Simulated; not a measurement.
Two G0W0 runs on LiMgN (Pnma).

```xyz
12
Lattice="7.1586 0.0000 0.0000 0.0000 3.5069 0.0000 0.0000 0.0000 5.0142" Properties=species:S:1:pos:R:3 pbc="T T T"
Li    0.6786    0.8767    2.6480
Li    2.9007    2.6302    0.1409
Li    4.2579    0.8767    4.8733
Li    6.4800    2.6302    2.3662
Mg    1.0323    0.8767    0.1018
Mg    2.5470    2.6302    2.6089
Mg    4.6116    0.8767    2.4053
Mg    6.1263    2.6302    4.9125
N     2.7145    0.8767    1.3488
N     0.8648    2.6302    3.8560
N     6.2938    0.8767    1.1583
N     4.4441    2.6302    3.6654
```

The cell and positions come from the Crystallography Open Database and are kept as given unless a step says otherwise. PAW set soft_2, made with PBE.

The first (start LDA, 2×4×4 mesh, 690 empty bands, screening to 180 eV; 1 × NVIDIA H100 80GB HBM3 (shared by 6 runs) with 3 threads of AMD EPYC 7R13 (Zen 3), shared host) gave, on its mesh: starting gap 2.34 eV, G0W0 gap 3.55 eV, RPA ε∞ (mean) 5.08, 75 s.

The second gave: starting gap 2.34 eV, G0W0 gap 3.35 eV, RPA ε∞ (mean) 5.11, 21 s.

Q: What was changed in the input? Choose among start, files, mesh, bands and cutoff, frequency model or another key.

Changed: empty bands from 690 to 320 and screening cutoff (eV) from 180.0 to 108. The starting gap stayed, which rules out the functional and points to the GW step. Other changes could give like numbers; this is the one that was made.

Limits: not at the basis limit; coarse k mesh.

[Paths, hosts, dates, memory and timing lines, banners, echoed tables and standing remarks are left out of the program output.]

[Logs are printed without paths, hosts, clocks, repeated set-up lines and the standing remarks that a program may print on its own settings, such as how far it seeks lower states.]

[Runs of the session that timed out or met a known fault of the program may be left out.]

[Cells called generated may have been cut or substituted from an entry of the Crystallography Open Database or the Materials Project.]

[Hosts, paths, dates, database ids (printed as entryN), source tags and the programs' standing remarks are cut or masked in the printed files.]
